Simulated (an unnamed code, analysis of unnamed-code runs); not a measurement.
**SrAl2S4 (Cccm):V_S (site 1), thermodynamic levels from a 56-atom cell**

Aim: at which Fermi levels does V_S (site 1) in SrAl2S4 (Cccm) change its charge? The model is a cell of 56 host atoms with 1 S taken out.

Main program and level: unnamed code; place-levels on PBEsol runs: charge-transition levels and formation energies with image-charge correction and potential alignment at the atomic sites.

## 1. The starting structure

The cell holds 55 atoms: 8 Sr, 16 Al and 31 S. Cell: a = 14.695 Å, b = 11.978 Å, c = 11.937 Å, α = 75.8°, β = 52.2°, γ = 52.0°. It derives from SrAl2S4 (space group Cccm). Nearest the centre at fractional (0.324, 0.676, 0.591): Al13 at 2.25 Å, Al10 at 2.29 Å, Sr6 at 3.07 Å, Sr2 at 3.07 Å, S29 at 3.27 Å, S28 at 3.42 Å, S30 at 3.63 Å, Al12 at 3.71 Å.

The host's dielectric constants go in as inputs: (5.15, 4.65, 4.64) for the electrons alone, (9.32, 8.46, 7.92) with the ions, from a response run on this crystal (DFPT, PBEsol) at that run's own cell.

The cell's shortest repeat is 11.8 Å.

## 2. What was run first

Levels follow from differences of total energies between charge states, each relaxed by itself.

Random displacements of about 0.05 Å break the site symmetry at the start, so that the relaxation can reach a distorted minimum if there is one. Forces are taken at the zone centre alone. The cell holds 1 electron fewer than the neutral one, with a uniform background that keeps it neutral on the whole. The electron count is odd, so at least one spin is unpaired; this run locks the moment at 1 μB.

The sampling was tested on the host first: at the k-points planned (1x1x1 Gamma-centred) its energy lies 0.005 eV an atom from the dense-mesh value, under the bound of 0.02 eV set for this test; that bounds the host's error, not the defect's.

One of the inputs; charge, spin and start change from state to state.

File qp1_M1.relax_smeared/input.yaml:

```yaml
crystal:
  lattice:
    - [0.0, 10.36681709, 10.41477452]
    - [5.91708563, 0.0, 10.41477452]
    - [5.91708563, 10.36681709, 0.0]
  atoms:
    - { symbol: Sr, position: [0.375, 0.875, 0.125] }
    - { symbol: Sr, position: [0.375, 0.875, 0.625] }
    - { symbol: Sr, position: [0.875, 0.375, 0.125] }
[... 3 atom lines left out ...]
    - { symbol: Sr, position: [0.625, 0.125, 0.375] }
[... 3 atom lines left out ...]
    - { symbol: Al, position: [0.61860939, 0.38139061, 0.11981368] }
    - { symbol: Al, position: [0.61860939, 0.38139061, 0.61981368] }
    - { symbol: Al, position: [0.38139061, 0.61860939, 0.38018632] }
    - { symbol: Al, position: [0.38139061, 0.61860939, 0.88018632] }
    - { symbol: Al, position: [0.88139061, 0.11860939, 0.38018632] }
[... 1 atom line left out ...]
    - { symbol: Al, position: [0.36981368, 0.13018632, 0.36860939] }
[... 11 atom lines left out ...]
    - { symbol: S, position: [0.17636385, 0.82363615, 0.40893283] }
    - { symbol: S, position: [0.17636385, 0.82363615, 0.90893283] }
    - { symbol: S, position: [0.67636385, 0.32363615, 0.40893283] }
[... 9 atom lines left out ...]
    - { symbol: S, position: [0.41743096, 0.91743096, 0.33256904] }
[... 4 atom lines left out ...]
    - { symbol: S, position: [0.08256904, 0.08256904, 0.66743096] }
    - { symbol: S, position: [0.58256904, 0.58256904, 0.16743096] }
    - { symbol: S, position: [0.58256904, 0.58256904, 0.66743096] }
[... 1 atom line left out ...]
    - { symbol: S, position: [0.08256904, 0.58256904, 0.66743096] }
[... 2 atom lines left out ...]
    - { symbol: S, position: [0.41743096, 0.41743096, 0.33256904] }
    - { symbol: S, position: [0.41743096, 0.41743096, 0.83256904] }
[... 1 atom line left out ...]
    - { symbol: S, position: [0.91743096, 0.91743096, 0.83256904] }
  supercell: [1, 1, 1]
  defects: [{ vacancy: 25 }]
total_charge: 1
basis:
  ecutwfc: 420
  xc_grid: 2
hamiltonian:
  xc: pbesol
kpoints:
  mp_grid: { grid: [1, 1, 1] }
magnetization:
  spin_polarized: true
  initial_magnetization: 1
  spin_locking: { lock_magnetization: hard }
scf:
  occupations: { method: fermi_dirac, width: 0.01 }
  max_iter: 60
output:
  forces: true
  charged_corrections: { epsilon: [5.15, 4.65, 4.64], static_epsilon: [9.32, 8.46, 7.92] }
relax:
  f_tol: 0.01
  max_steps: 80
  random_displacement: { amplitude: 0.05, seed: 2541 }
checkpoint:
  write: "../qp1_M1.relax_smeared.run"
  compress: false
  write_wavefunctions: true
  write_every: 100000
```

On the command line:

```console
$ dft run input.yaml --threads 4 --pin off --max-ram 7536MiB --backend cpu --events-out ev --progress --plain --runs-dir out
```

The run of this state that the levels use, under PBEsol:

File qp1_M1.point/input.yaml:

```yaml
crystal:
  checkpoint: "../qp1_M1.relax_smeared.run"
  host: checkpoint
total_charge: 1
basis:
  ecutwfc: 420
  xc_grid: 2
hamiltonian:
  xc: pbesol
kpoints:
  mp_grid: { grid: [1, 1, 1] }
magnetization:
  spin_polarized: true
  initial_magnetization: 1
  spin_locking: { lock_magnetization: hard }
scf:
  occupations: { method: fermi_dirac, width: 0.01 }
  max_iter: 60
output:
  forces: true
  eigenvalues: true
  charged_corrections:
    epsilon: [5.15, 4.65, 4.64]
    static_epsilon: [9.32, 8.46, 7.92]
    defect_position: [0.323636, 0.676364, 0.591067]
  eigenstates: { localisation: true }
  populations: true
  efg: {}
checkpoint:
  read: "../qp1_M1.relax_smeared.run"
  write: "../qp1_M1.point.run"
  compress: false
  write_wavefunctions: false
  write_every: 100000
```

Relaxations under PBEsol at the zone centre alone; times on 4 threads of Arm Neoverse V2, shared host:

```
charge  moment (μB)  occupations    outcome  steps  largest displacement against the far atoms (Å)     time
     0            0  fermi-dirac  converged      7                                            0.26     38 s
    +1            1  fermi-dirac  converged     14                                            1.16  2.2 min
    +2            0  fermi-dirac  converged     12                                            1.20     56 s
```

Single points under PBEsol at the zone centre alone; times on 4 threads of Arm Neoverse V2, shared host:

```
charge  moment (μB)  occupations    outcome   time
     0            0  fermi-dirac  converged  5.4 s
    +1            1  fermi-dirac  converged   14 s
    +2            0  fermi-dirac  converged  5.3 s
```

Distances (Å) from the ideal centre to the nearest atoms after relaxation with PBEsol:

| charge | moment (μB) | 1. | 2. | 3. | 4. | 5. | 6. |
| --- | --- | --- | --- | --- | --- | --- | --- |
| 0 | 0 | Al 2.02 | Al 2.18 | Sr 3.11 | Sr 3.12 | S 3.18 | S 3.54 |
| +1 | 1 | Al 2.03 | Sr 3.13 | Sr 3.14 | S 3.14 | S 3.37 | Al 3.41 |
| +2 | 0 | Al 2.71 | S 3.17 | Sr 3.23 | Sr 3.24 | Al 3.46 | S 3.47 |

## 3. Levels against the band edges, PBEsol

A charged cell interacts with its images and the background, and its potential has another zero than the host's. place-levels removes the first by a point-charge model, screened by the static dielectric constant since the ions have relaxed around the charge, and the second by comparing potentials at atoms far from the defect.

The host is a run of the defect-free crystal in the same cutoffs, grids and k-points, so that basis and sampling errors cancel in part in the differences. Its band edges come from a run of the primitive cell that searches the zone for them. The host is run in a cell of 28 atoms on a matching mesh. Chemical potentials are energies per atom of S (S12 rings, Pnnm, not the stable S8 form), run with the same functional and cutoff.

File levels.point.yaml:

```yaml
host:
  run: host.point.run
  levels_from: { run: edges.point.run }
states: [q0.point.run, qp1_M1.point.run, qp2.point.run]
geometry_from:
  q0.point.run: q0.relax_smeared.run
  qp1_M1.point.run: qp1_M1.relax_smeared.run
  qp2.point.run: qp2.relax_smeared.run
  host.point.run: host.relax.run
chemical_potentials:
  S:
    energy: -884.879081
    dataset: "<sha256 of the dataset>"
epsilon: [5.15, 4.65, 4.64]
static_epsilon: [9.32, 8.46, 7.92]
vertical:
  - { from: qp1_M1.point.run, to: qp1_M1.point_neutral.run }
  - { from: qp2.point.run, to: qp2.point_neutral.run }
```

On the command line:

```console
$ dft place-levels levels.point.yaml -- --threads 4 --pin off --max-ram 7536MiB
```

Numbers of over 12 decimals in the logs are rounded to 6 here.

The log of the run:

```text
[... repeated set-up lines and file paths are left out, and long positions are rounded to six places ...]
(+2/+1) 1.165 eV above the valence edge, 2.636 eV under the conduction edge
(+1/0) 1.258 eV above the valence edge, 2.542 eV under the conduction edge
formation energy of charge +2: +1.019 eV with the Fermi level at the valence edge
formation energy of charge +1: +2.184 eV with the Fermi level at the valence edge
formation energy of charge 0: +3.442 eV with the Fermi level at the valence edge
vertical +1 to 0: no energy, since no alignment is typed
  the change from vertical[0].from (qp1_M1.point.run) to vertical[0].to (qp1_M1.point_neutral.run): by its potential at epsilon [5.15, 4.65, 4.64] it stands at 0.360 0.641 0.503, with an rms radius of about 1.9 Å (1.0 1.0 1.3 Å across the planes of the cell's [...]
vertical +2 to 0: no energy, since no alignment is typed
  the change from vertical[1].from (qp2.point.run) to vertical[1].to (qp2.point_neutral.run): by its potential at epsilon [5.15, 4.65, 4.64] it stands at 0.353 0.647 0.496, with an rms radius of about 2.6 Å (1.5 1.5 1.6 Å across the planes of the cell's [...]
  edges by pbesol of host.levels_from (edges.point.run), its mesh sampled to repeats of 31.24 Å (the valence edge +0.035 eV and the conduction edge -0.022 eV from those of the host's own run), gap 3.801 eV; the host is sampled to repeats of 11.83 Å
  the defect's cells are sampled to repeats of 11.83 Å, like sampling
  charge +2: -63852.4952 eV with its correction of +0.435 eV, at epsilon [9.32, 8.46, 7.92], aligned at sites: -0.2289 eV, mean over 18 atomic sites at or beyond 5.92 Å from the host's site at [0.3237, 0.6763, 0.5911] by the defect at [0.3236, 0.6764, [...]
  charge +1: -63846.8892 eV with its correction of +0.021 eV, at epsilon [9.32, 8.46, 7.92], aligned at sites: -0.2025 eV, mean over 18 atomic sites at or beyond 5.92 Å from the host's site at [0.3237, 0.6763, 0.5911] by the defect at [0.3236, 0.6764, [...]
  charge 0: +0.000 eV for its dipole among its images, +0.000 omitted
  of states[2] (qp2.point.run): it parts from the run at its places by a charge that spreads by about 1.6 Å along one vector (1.6 Å or more is wide), by its potential at epsilon [5.15, 4.65, 4.64], taken for that of held ions (one typed too small widens it), [...]
  of states[1] (qp1_M1.point.run): its only k-point is the zone centre, where a defect's energies can be off by tenths of an eV or more: see "From the zone centre to a mesh" in the quickstart; [...]
  of states[0] (q0.point.run): its only k-point is the zone centre, where a defect's energies can be off by tenths of an eV or more: see "From the zone centre to a mesh" in the quickstart
  of vertical[0].from (qp1_M1.point.run): its only k-point is the zone centre, where a defect's energies can be off by tenths of an eV or more: see "From the zone centre to a mesh" in the quickstart; [...]
  of vertical[0].to (qp1_M1.point_neutral.run): its only k-point is the zone centre, where a defect's energies can be off by tenths of an eV or more: see "From the zone centre to a mesh" in the quickstart; [...]
  of vertical[1].from (qp2.point.run): its only k-point is the zone centre, where a defect's energies can be off by tenths of an eV or more: see "From the zone centre to a mesh" in the quickstart; [...]
  vertical[1].to (qp2.point_neutral.run): levels filled in part (TS 0.006 eV): its energy is of no whole electron's
  of vertical[1].to (qp2.point_neutral.run): its only k-point is the zone centre, where a defect's energies can be off by tenths of an eV or more: see "From the zone centre to a mesh" in the quickstart; [...]
```

Run time: 0.25 s. Hardware: 4 threads of Arm Neoverse V2, shared host.

Levels between the charges placed, in eV above the valence top:

```
        gap (eV)  (+2/+1)  (+1/0)
PBEsol      3.80     1.16    1.26
```

Corrections by state:

| charge | moment (μB) | image terms and alignment (eV) | band filling (eV) | ε used | over the lowest of its charge, as the program ranks them, band filling apart (eV) |
| --- | --- | --- | --- | --- | --- |
| +2 | 0.0 | 0.435 | - | principal values (7.92, 8.46, 9.32) | 0.000 |
| +1 | 1.0 | 0.021 | - | principal values (7.92, 8.46, 9.32) | 0.000 |
| 0 | 0.0 | 0.000 | - | - | 0.000 |

The charged structures listed were also run neutral, and place-levels reads from each pair, by the potential or the spins, how wide the charge is by which they differ; that can be the carrier of either run.

```csv
charge,rms radius (Å),spread where it is widest against the cell (Å),wide from (Å),reading
+2,2.6,1.60,1.60,narrow
+1,1.9,1.27,1.60,narrow
```

The neutral runs of these pairs need not share the spin of the lowest neutral state, and very wide values only mean spread over the cell.

From the program's caveats on the states, each cut to its opening words:

- charge +2: it parts from the run at its places by a charge that spreads by about 1.6 Å along one vector (1.6 Å or more is wide), by its potential at epsilon [5.15, 4.65, [...]
- charge +2, +1 (1 μB), 0: its only k-point is the zone centre, where a defect's energies can be off by tenths of an eV or more
- charge +2: its alignment with the host at atomic sites is doubtful: the mean over the far sites moves by -0.1302 eV from their farther parts to their nearer, more than [...]
- charge +2: the far atoms show a dipole or second moment of the defect's charge, for which the correction takes or leaves out 0.482 eV: further moments aren't read, and [...]
- charge +2: its displacements don't fall off away from the defect: farther atoms stand 0.048 Å off the host's places
- charge +1 (1 μB): its alignment with the host at atomic sites is doubtful: the mean over the far sites moves by -0.0973 eV from their farther parts to their nearer, more than [...]
- charge +1 (1 μB): the far atoms show a dipole or second moment of the defect's charge, for which the correction takes or leaves out 0.539 eV: further moments aren't read, and [...]
- charge +1 (1 μB): its displacements don't fall off away from the defect: farther atoms stand 0.061 Å off the host's places
- charge +1 (1 μB): flagged: stability check not made

Chemical potentials of the elements' reference phases, run alike. Formation energies (elemental references), with the Fermi level at the valence top and at the conduction bottom (gap 3.80 eV):

```csv
charge,at valence top (eV),at conduction bottom (eV),correction included (eV)
+2,1.02,8.62,0.44
+1,2.18,5.98,0.02
0,3.44,3.44,0.00
```

```csv
Fermi level (eV),lowest formation energy (eV)
0.00,1.02
0.35,1.71
0.69,2.40
1.04,3.09
1.38,3.44
1.73,3.44
2.07,3.44
2.42,3.44
2.76,3.44
3.11,3.44
3.46,3.44
3.80,3.44
```

## 4. Outcome

```json
{"gap of the host": "3.80 eV (PBEsol)", "level (plus 2/plus 1)": "1.16 eV above the valence top", "level (plus 1/0)": "1.26 eV above the valence top", "lowest of the charges placed, just above the valence top (0.02 eV)": "+2", "lowest of the charges placed, just below the conduction bottom (0.02 eV)": "0", "lowest formation energy at mid-gap of the charges run, elemental references": "3.44 eV"}
```

In words: Of the charges placed (0, +1 and +2), the lowest changes at 1.16 eV (+2/+1) and 1.26 eV (+1/0) above the valence top, in a gap of 3.80 eV. Charges above +2 and below 0 were not placed, so these runs say nothing of levels that involve them. States placed: +2 at 0 μB; +1 at 1 μB; 0 at 0 μB. Other spin states or structures, where not listed, weren't placed. The program doubts the alignment of potentials for at least one state, a sign that the cell is small. Limits: sampling at the zone centre alone can move energies of charged and open-shell states by tenths of an eV or more in cells of this size; PBEsol makes the gap too small and tends to spread out bound carriers.

[Logs are printed without paths, hosts, clocks, repeated set-up lines and the standing remarks that a program may print on its own settings, such as how far it seeks lower states.]

[Hosts, paths, dates, database ids (printed as entryN), source tags and the programs' standing remarks are cut or masked in the printed files.]

[Where a table of states has a column of steps, it counts the stored structures, which are thinned; the runs took as many ionic steps or more.]

[A defect's name tells the site on which it was built; relaxed atoms can leave that site.]

[For some hosts the program warned that the k-mesh of the response run may be too coarse for force constants and the static dielectric constant; such warnings are not shown here.]
